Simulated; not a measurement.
## Collinear magnetic orders of NiO

A self-consistent run ends on one state, which hangs on the start. Several orders of NiO are therefore started and their energies compared.

Main program and level: unnamed code; PBE with U = 6 eV on Ni d; plane-wave spin-polarised DFT, collinear, default PAW files, self-consistent single point.

### 1. Starting point

The structure is cubic, space group Fm-3m (No. 225). Conventional cell: a = 4.172 Å, b = 4.172 Å, c = 4.172 Å, α = 90.00°, β = 90.00°, γ = 90.00°. Ni has 6 O at 2.09 Å nearest. O has 6 Ni at 2.09 Å nearest. Farther neighbours and most contacts between anions are not listed.

### 2. Start 1: ferro +

The density is converged from the given moments; the state reached depends on that start.

All moments start parallel, the simplest order.

input.yaml reads:

```yaml
crystal:
  lattice:
    - [0.0, 2.0859016414, 2.0859016414]
    - [2.0859016414, 0.0, 2.0859016414]
    - [2.0859016414, 2.0859016414, 0.0]
  atoms:
    - { symbol: Ni, position: [0.0, 0.0, 0.0], spin: 2.0 }
    - { symbol: O, position: [0.5, 0.5, 0.5] }
magnetization:
  spin_polarized: true
kpoints:
  mp_grid: { grid: [12, 12, 12] }
hamiltonian:
  xc: pbe
  hubbard: { sites: [{ species: Ni, l: d, u_eff: 6.0 }] }
scf:
  occupations: { method: fermi_dirac, width: 0.1 }
  lower_state_search: "off"
checkpoint:
  write: ground.run
  compress: false
  write_wavefunctions: false
  write_every: 100000
```

Launch:

```sh
$ dft run input.yaml --threads 2 --pin off --max-ram 5120MiB --backend cpu --events-out ev --progress --plain --runs-dir out
```

Numbers of over 12 decimals in the logs are rounded to 6 here.

Log:

```text
Ni: projections on atomic orbitals take those of the free atom [Ne] 3s2 3p6 3d8 4s2, of charge +0.00 (hamiltonian.pseudopotentials.projection_atoms); the dataset's partial waves leave at most 1.6e-6 of an orbital's norm unspanned inside its sphere
O: projections on atomic orbitals take those of the free atom [He] 2s2 2p4, of charge +0.00 (hamiltonian.pseudopotentials.projection_atoms); the dataset's partial waves leave at most 1.9e-8 of an orbital's norm unspanned inside its sphere
Engine: dft, x86_64-unknown-linux-gnu
Pseudopotentials: kind: paw
Pseudopotential: Ni, paw, valence charge 18, recommended cutoff 420 eV (normal), Ni.paw
Pseudopotential: O, paw, valence charge 6, recommended cutoff 420 eV (normal), O.paw
Functional definition: PBE
  parameter kappa = 0.804
  parameter beta = 0.066725
  exchange = pbe_x(kappa = kappa, mu = beta*pi^2/3)
  correlation = pbe_c(beta = beta)
Crystal: 2 atoms, lattice volume = 18.151 Å³
Basis set: ecut = 420 eV, 339 PW (Γ)
Bands: 17, of which v1, the nominal top of the filled ones, is band 12 counted from 1 (11 counted from 0)
Symmetry: 48 space group operations
Space group: Fm-3m (ITA 225), of the structure as read, at distance tolerance 2.6e-5 Å
Magnetic group: BNS 225.116 (UNI 1618), of the structure as read, at distance tolerance 2.6e-5 Å
k-points: 72 of 1728
Non-local potential: Ni, projectors of the file, l = 0: 3, l = 1: 2, l = 2: 3, l = 3: 1
Non-local potential: O, projectors of the file, l = 0: 2, l = 1: 2, l = 2: 1
PAW form: soft (Blöchl's): semilocal exchange-correlation on the pseudo side does not see the compensation charge
PAW one-centre angular grid: Ni, 590 points (default); XC on 64 Gauss nodes
PAW one-centre angular grid: O, 110 points (default); XC on 64 Gauss nodes
Initial density: superposition of atomic densities (chi_scale 0.1, normalization cell, long waves kept (reshape's long-wave potential 0.00 eV rms))
Starting moments: Σ|m| = 2 μB on 1 of 2 sites
Initial wavefunctions: pseudopotential atomic-orbital guess
Functional: x = pbe(κ = 0.804, μ = 0.219515), c = pbe(β = 0.066725)
SCF iter   1: F=—  HF=-6405.768106 eV  |F-HF|=—  |Δ(HF+E_count)|=         —  Δρ=4.01e-1 (↑1.06e-1 ↓4.01e-1)  dr2=3.18e1  dr2_m=4.93e0  M=0.560 μB ∫|m|=0.560 μB  β_m=0.30  ethr=3.10e-3  ⟨swp⟩=5.3  Hψ=10465  notcnv=0
preconditioner: auto → none  [metal: Δε(μ)=0.023 eV  Ē_g=16.520 eV  σ=0.100 eV  W_gap=0.06  n_scr=8 (ndim 8)  ℏωp=34.9 eV  f_vac=0.000  D(μ)=1.58/eV (n_scr^D=14)  sad-step TF]
SCF iter   2: F=—  HF=-6402.597561 eV  |F-HF|=—  |Δ(HF+E_count)|=    3.17e0  Δρ=8.12e-2 (↑8.12e-2 ↓7.18e-2)  dr2=9.21e-1  dr2_m=3.96e-1  M=1.943 μB ∫|m|=1.946 μB  β_m=0.30  ethr=3.10e-3  ⟨swp⟩=3.3  Hψ=6855  notcnv=0
Mixer restart at iter 2: flushing history
spin-set hold released at iteration 2 (the charge has settled, or the pull on large starting moments outlasts its swing): the magnetisation degrees of freedom join the quasi-Newton model from the next iteration; the mixer history was flushed
SCF iter   3: F=—  HF=-6403.159706 eV  |F-HF|=—  |Δ(HF+E_count)|=   5.62e-1  Δρ=8.17e-2 (↑2.71e-2 ↓8.17e-2)  dr2=4.95e-1  dr2_m=4.04e-1  M=1.760 μB ∫|m|=1.763 μB  β_m=0.41  ethr=3.10e-3  ⟨swp⟩=2.5  Hψ=5464  notcnv=0
SCF iter   4: F=—  HF=-6403.930173 eV  |F-HF|=—  |Δ(HF+E_count)|=   7.70e-1  Δρ=6.61e-2 (↑3.67e-2 ↓6.61e-2)  dr2=7.66e-1  dr2_m=1.43e-1  M=1.998 μB ∫|m|=2.005 μB  β_m=0.31  ethr=2.06e-3  ⟨swp⟩=2.0  Hψ=4224  notcnv=0
SCF iter   5: F=—  HF=-6404.531833 eV  |F-HF|=—  |Δ(HF+E_count)|=   6.02e-1  Δρ=4.30e-2 (↑1.03e-2 ↓4.30e-2)  dr2=2.48e-1  dr2_m=7.72e-2  M=2.000 μB ∫|m|=2.006 μB  β_m=0.62  ethr=2.06e-3  ⟨swp⟩=2.9  Hψ=4847  notcnv=0
SCF iter   6: F=—  HF=-6404.652671 eV  |F-HF|=—  |Δ(HF+E_count)|=   1.21e-1  Δρ=1.85e-2 (↑7.26e-3 ↓1.85e-2)  dr2=4.26e-2  dr2_m=1.80e-2  M=2.000 μB ∫|m|=2.007 μB  β_m=0.64  ethr=1.03e-3  ⟨swp⟩=2.0  Hψ=4136  notcnv=0  defer=19
SCF iter   7: F=—  HF=-6404.689230 eV  |F-HF|=—  |Δ(HF+E_count)|=   3.66e-2  Δρ=7.54e-3 (↑8.01e-4 ↓7.54e-3)  dr2=3.79e-3  dr2_m=2.61e-3  M=2.000 μB ∫|m|=2.007 μB  β_m=0.68  ethr=1.77e-4  ⟨swp⟩=2.2  Hψ=4016  notcnv=0  defer=19
SCF iter   8: F=—  HF=-6404.698449 eV  |F-HF|=—  |Δ(HF+E_count)|=   9.22e-3  Δρ=1.49e-3 (↑8.53e-4 ↓1.49e-3)  dr2=4.01e-4  dr2_m=9.42e-5  M=2.000 μB ∫|m|=2.007 μB  β_m=0.80  ethr=1.58e-5  ⟨swp⟩=2.1  Hψ=4890  notcnv=0  defer=20
SCF iter   9: F=—  HF=-6404.698456 eV  |F-HF|=—  |Δ(HF+E_count)|=   7.59e-6  Δρ=4.18e-4 (↑1.84e-4 ↓4.18e-4)  dr2=5.63e-6  dr2_m=1.38e-5  M=2.000 μB ∫|m|=2.007 μB  β_m=0.90  ethr=1.67e-6  ⟨swp⟩=2.0  Hψ=3640  notcnv=0  defer=20
SCF iter  10: F=—  HF=-6404.698481 eV  |F-HF|=—  |Δ(HF+E_count)|=   2.50e-5  Δρ=1.16e-4 (↑2.19e-5 ↓1.16e-4)  dr2=8.24e-7  dr2_m=7.16e-7  M=2.000 μB ∫|m|=2.007 μB  β_m=0.94  ethr=2.34e-8  ⟨swp⟩=2.4  Hψ=3896  notcnv=0  defer=20
SCF iter  11: F=-6404.698484 eV  HF=-6404.698484 eV  |F-HF|=6.85e-9  |Δ(HF+E_count)|=   2.44e-6  Δρ=7.95e-6 (↑7.67e-6 ↓7.95e-6)  dr2=1.05e-8  dr2_m=7.81e-9  M=2.000 μB ∫|m|=2.006 μB  ethr=4.17e-10  ⟨swp⟩=1.9  Hψ=6942  notcnv=0
SCF 1 converged in 11 iterations: F = -6404.698484 eV  dr2 = 1.05e-8
  greatest PAW one-centre occupation: 1.002 electrons in one spin orbital (limit 2), on the Ni atom at site 0 (counted from 0), in its partial waves of l = 1
SCF converged after 11 iterations
Magnetization: 2.0000 μB (13.0000 up, 11.0000 down)
Absolute magnetization: 2.0054 μB (∫|ρ↑−ρ↓|, with the PAW one-centre terms)
Spin contamination: 0.0015 ħ² per cell (⟨S²⟩ above its minimum at these occupations)
Per-site moments (μB) at R_I (Å): [(1.716518, 0.860434), (0.208742, 0.860434)]
Free energy (F): -6404.698484 eV
Harris-Foulkes:  -6404.698484 eV  (|F-HF|=6.85e-9)
Internal energy: -6404.698482 eV  (E = F + TS)
E sigma→0 (E₀):  -6404.698483 eV
Entropy (-TS):   -0.000001 eV (-0.001 meV/atom)
Fermi energy:    14.951334 eV
--- Per-component energies (eV) ---
  E_band       = -355.078762
  E_kinetic    = 450.500545
  E_local      = -3981.019004  (includes V_loc(G=0)·N_el)
  E_nonlocal   = 690.117807
  E_hartree    = 1635.226565
  E_xc         = -156.298673
  E_vxc        = -200.500370  (∫ρ·V_xc dr)
  E_hubbard    = 0.747975  (on-site DFT+U / exact-exchange correction)
  E_vhub       = -23.257275  (the Hubbard potential's part of the band-sum identity)
  E_paw        = -1789.177990  (= ΣΔE_a)
  E_vpaw       = -561.373802  (= ΣTr[D̂ρ^β])
  E_aug_tail   = 0.003203  (compensation charges beyond the density's cutoff)
  E_ewald      = -3254.798910
  E_smearing   = -0.000001  (= −TS)
  E_closure    = 0.000000  (closes the sum)
  Σ components = -6404.698484   (vs F -6404.698484, Δ=0.00e0)
Occupation matrices written to <dir>
```

Run time: 1.5 s. Hardware: 2 threads of Intel Xeon 6975P-C (Granite Rapids), shared host; peak memory 0.34 GiB.

The column dr2 measures how far the density is from self-consistency, as an energy; F and HF (Harris–Foulkes) agree once it is small.

Site moment by atom:

| atom | site moment (μB) |
| --- | --- |
| Ni1 | 1.72 |
| O2 | 0.21 |

The run ends ferromagnetic, with moments up to 1.72 μB.

### 3. Start 2: antiferro q=(0,1/2,1/2) +−

Wavevectors q are in fractions of the reciprocal vectors of the first cell as typed.

Now an order with opposed moments, at the same cutoff and smearing.

This order needs a doubled cell of 4 atoms.

input.yaml, the sections that differ from step 2:

```yaml
crystal:
  lattice:
    - [0.0, 2.0859016414, 2.0859016414]
    - [4.1718032828, 0.0, 4.1718032828]
    - [4.1718032828, 2.0859016414, 2.0859016414]
  atoms:
    - { symbol: Ni, position: [0.0, 0.0, 0.0], spin: 2.0 }
    - { symbol: Ni, position: [0.0, 0.5, 0.0], spin: -2.0 }
    - { symbol: O, position: [0.5, 0.0, 0.5] }
    - { symbol: O, position: [0.5, 0.5, 0.5] }
kpoints:
  mp_grid: { grid: [12, 6, 12] }
# magnetization, hamiltonian, scf, checkpoint: as in step 2
```

Log:

```text
basis.fft_grid_basis auto: the FFT boxes are laid along the combinations [[1, 0, 0], [0, 1, -1], [-1, 0, 1]] of the cell's own vectors, 2.950, 2.950 and 4.172 Å long. The dense box has 20×20×30 points. Along the cell's own vectors, as sized, it would have 20×40×36, 2.40 times as many. basis.fft_grid_basis: typed keeps the cell's own vectors: state it where this run's energies or levels are differenced outside the engine with another run's, or held beside a run that keeps those vectors.
[...]
Crystal: 4 atoms, lattice volume = 36.303 Å³
Basis set: ecut = 420 eV, 681 PW (Γ), FFT grids on a1, a2−a3, −a1+a3
Bands: 32, of which v1, the nominal top of the filled ones, is band 24 counted from 1 (23 counted from 0)
Symmetry: 16 space group operations
[...]
k-points: 100 of 864
[...]
Starting moments: Σ|m| = 4 μB on 2 of 4 sites
Starting magnetic order: antiferromagnet; a translation exchanges its spin sublattices: spin-degenerate at every k-point
[...]
SCF iter   1: F=—  HF=-12811.533185 eV  |F-HF|=—  |Δ(HF+E_count)|=         —  Δρ=2.94e-1 (↑2.94e-1 ↓2.94e-1)  dr2=6.38e1  dr2_m=9.94e0  M=0.000 μB ∫|m|=0.856 μB  β_m=0.30  ethr=3.10e-3  ⟨swp⟩=4.9  Hψ=11120  notcnv=0  defer=110
[...]
spin=Collinear: Kerker preconditioning applied to the charge; magnetization (m = ρ↑ − ρ↓) channel mixes plain (no charge-response kernel on spin).
SCF iter   2: F=—  HF=-12805.111104 eV  |F-HF|=—  |Δ(HF+E_count)|=    6.42e0  Δρ=7.65e-2 (↑7.65e-2 ↓7.65e-2)  dr2=1.77e0  dr2_m=7.58e-1  M=0.000 μB ∫|m|=3.415 μB  β_m=0.30  ethr=3.10e-3  ⟨swp⟩=3.5  Hψ=8205  notcnv=0  defer=167
[...]
SCF iter  12: F=-12809.376435 eV  HF=-12809.376435 eV  |F-HF|=3.64e-12  |Δ(HF+E_count)|=   2.50e-8  Δρ=1.48e-6 (↑1.48e-6 ↓1.48e-6)  dr2=2.46e-9  dr2_m=1.03e-10  M=0.000 μB ∫|m|=3.805 μB  ethr=2.08e-10  ⟨swp⟩=3.0  Hψ=7583  notcnv=0
SCF 1 converged in 12 iterations: F = -12809.376435 eV  dr2 = 2.46e-9
[...]
SCF converged after 12 iterations
Magnetization: 0.0000 μB (24.0000 up, 24.0000 down)
Absolute magnetization: 3.8127 μB (∫|ρ↑−ρ↓|, with the PAW one-centre terms)
[...]
Per-site moments (μB) at R_I (Å): [(1.723676, 0.860434), (-1.723676, 0.860434), (-0.070830, 0.860434), (0.070830, 0.860434)]
Free energy (F): -12809.376435 eV
[...]
Internal energy: -12809.376433 eV  (E = F + TS)
E sigma→0 (E₀):  -12809.376434 eV
Entropy (-TS):   -0.000002 eV (-0.001 meV/atom)
Fermi energy:    15.062371 eV
[...]
Occupation matrices written to <dir>
```

Wall time 3 s (2 threads); peak memory 0.5 GiB; 4.9 s of CPU time.

Site moment by atom:

| atom | site moment (μB) |
| --- | --- |
| Ni1 | 1.72 |
| Ni2 | -1.72 |
| O3 | -0.07 |
| O4 | 0.07 |

The run ends antiferromagnetic, with moments up to 1.72 μB, 5.13 meV an atom above the first run in free energy.

### 4. Run 3 (antiferro q=(0,0,1/2) +−)

The density is converged from the given moments; the state reached depends on that start.

The cell is doubled to 4 atoms to hold this order.

This run holds the same structure in another cell (b 5.900 → 2.950 Å, c 5.109 → 5.900 Å, α 30.0 → 60.0°, β 54.7 → 60.0°).

input.yaml, the sections that differ from step 3:

```yaml
crystal:
  lattice:
    - [0.0, 2.0859016414, 2.0859016414]
    - [2.0859016414, 0.0, 2.0859016414]
    - [4.1718032828, 4.1718032828, 0.0]
  atoms:
    - { symbol: Ni, position: [0.0, 0.0, 0.0], spin: 2.0 }
    - { symbol: Ni, position: [0.0, 0.0, 0.5], spin: -2.0 }
    - { symbol: O, position: [0.5, 0.5, 0.25] }
    - { symbol: O, position: [0.5, 0.5, 0.75] }
kpoints:
  mp_grid: { grid: [12, 12, 6] }
# magnetization, hamiltonian, scf, checkpoint: as in step 3
```

Log:

```text
[...]
Crystal: 4 atoms, lattice volume = 36.303 Å³
Basis set: ecut = 420 eV, 683 PW (Γ)
Bands: 32, of which v1, the nominal top of the filled ones, is band 24 counted from 1 (23 counted from 0)
Symmetry: 12 space group operations
[...]
k-points: 98 of 864
[...]
Starting moments: Σ|m| = 4 μB on 2 of 4 sites
[...]
Per-site moments (μB) at R_I (Å): [(1.660373, 0.860434), (-1.660373, 0.860434), (1.5005497043282358e-16, 0.860434), (-1.2964580626623193e-16, 0.860434)]
Free energy (F): -12809.606814 eV
[...]
Internal energy: -12809.606814 eV  (E = F + TS)
E sigma→0 (E₀):  -12809.606814 eV
Entropy (-TS):   -0.000000 eV (-0.000 meV/atom)
Fermi energy:    14.779135 eV
[...]
Occupation matrices written to <dir>
[key lines of the parts left out:]
SCF converged after 13 iterations
Magnetization: 0.0000 μB (24.0000 up, 24.0000 down)
```

Elapsed: 4.1 s, on 2 threads; peak memory 0.49 GiB.

Site moment by atom:

| atom | site moment (μB) |
| --- | --- |
| Ni1 | 1.66 |
| Ni2 | -1.66 |
| O3 | 0.00 |
| O4 | 0.00 |

The run ends antiferromagnetic, with moments up to 1.66 μB, 52.5 meV an atom below the first run in free energy.

### 5. The states side by side

Lowest of the starts tried; no proof of the ground state. Ranking, by row:

| typed order | final state | order kept | energy over the lowest (meV an atom) | energy (meV a magnetic atom) | largest moment (μB) | net moment (μB a cell) | atoms |
| --- | --- | --- | --- | --- | --- | --- | --- |
| antiferro q=(0,0,1/2) +- | antiferromagnetic | yes | 0 | 0 | 1.66 | 0 | 4 |
| ferro + | ferromagnetic | yes | 52.46 | 104.9 | 1.717 | 2 | 2 |
| antiferro q=(0,1/2,1/2) +- | antiferromagnetic | yes | 57.59 | 115.2 | 1.724 | 0 | 4 |

### 6. Do the couplings give these energies?

Couplings from a run on the lowest state (constrained moments), the nearest shells, then any above a tenth of the largest J:

| pair | distance (Å) | mean J (meV) | range within the shell (meV) |
| --- | --- | --- | --- |
| Ni–Ni | 2.95 | 0.533 | 0.21 |
| Ni–Ni | 4.17 | -8.42 | 0 |
| Ni–Ni | 5.11 | 0.0116 | 0 |
| Ni–Ni | 5.90 | -0.222 | 0 |
| Ni–Ni | 6.60 | -0.0159 | 0 |
| Ni–Ni | 7.23 | -0.00924 | 0 |
| Ni–Ni | 7.80 | -6.4e-4 | 0 |
| Ni–Ni | 8.34 | 0.149 | 0 |

With E = −Σ J e·e over ordered pairs, summed pair by pair out to 8.85 Å, the orders cost (meV a magnetic atom):

| typed order | self-consistent | from the couplings |
| --- | --- | --- |
| antiferro q=(0,0,1/2) +- | 0.0 | 0.0 |
| ferro + | 104.9 | 96.2 |
| antiferro q=(0,1/2,1/2) +- | 115.2 | 104.5 |

### 7. Summary of results

* lowest state found: antiferromagnetic (typed antiferro q=(0,0,1/2) +−)
* largest site moment in that state: 1.66 μB
* net moment a cell in that state: 0 μB
* next state: ferromagnetic, 105 meV a magnetic atom higher

**Reading.** Of the runs that finished, the antiferromagnetic state from the start «antiferro q=(0,0,1/2) +−» lies lowest, with moments up to 1.66 μB, 105 meV a magnetic atom below the next, a ferromagnetic state. The moments on Ni change by no more than 4 % between the orders, so they keep their size. The couplings rank the orders as the self-consistent runs do; the largest miss is 10.7 meV, on an order at 115 meV.

To bear in mind: Only 3 distinct collinear end states were compared; further patterns, canted and longer-period orders are not in the ranking. The cell is a database entry; whether it is the phase that this substance takes at low temperature was not checked, so the results belong to this structure alone. The program's own search for lower states was off in the run that this rests on.

[Logs and program files are shortened in this print: banners, set-up blocks, solver, clock and traceback lines can be left out without a mark of their own.]

[Logs are printed without paths, hosts, clocks, repeated set-up lines and the standing remarks that a program may print on its own settings, such as how far it seeks lower states.]

[Hosts, paths, dates, database ids (printed as entryN), source tags and the programs' standing remarks are cut or masked in the printed files.]

[Where a cell is said to come from a database of computed structures, the database is the Materials Project.]
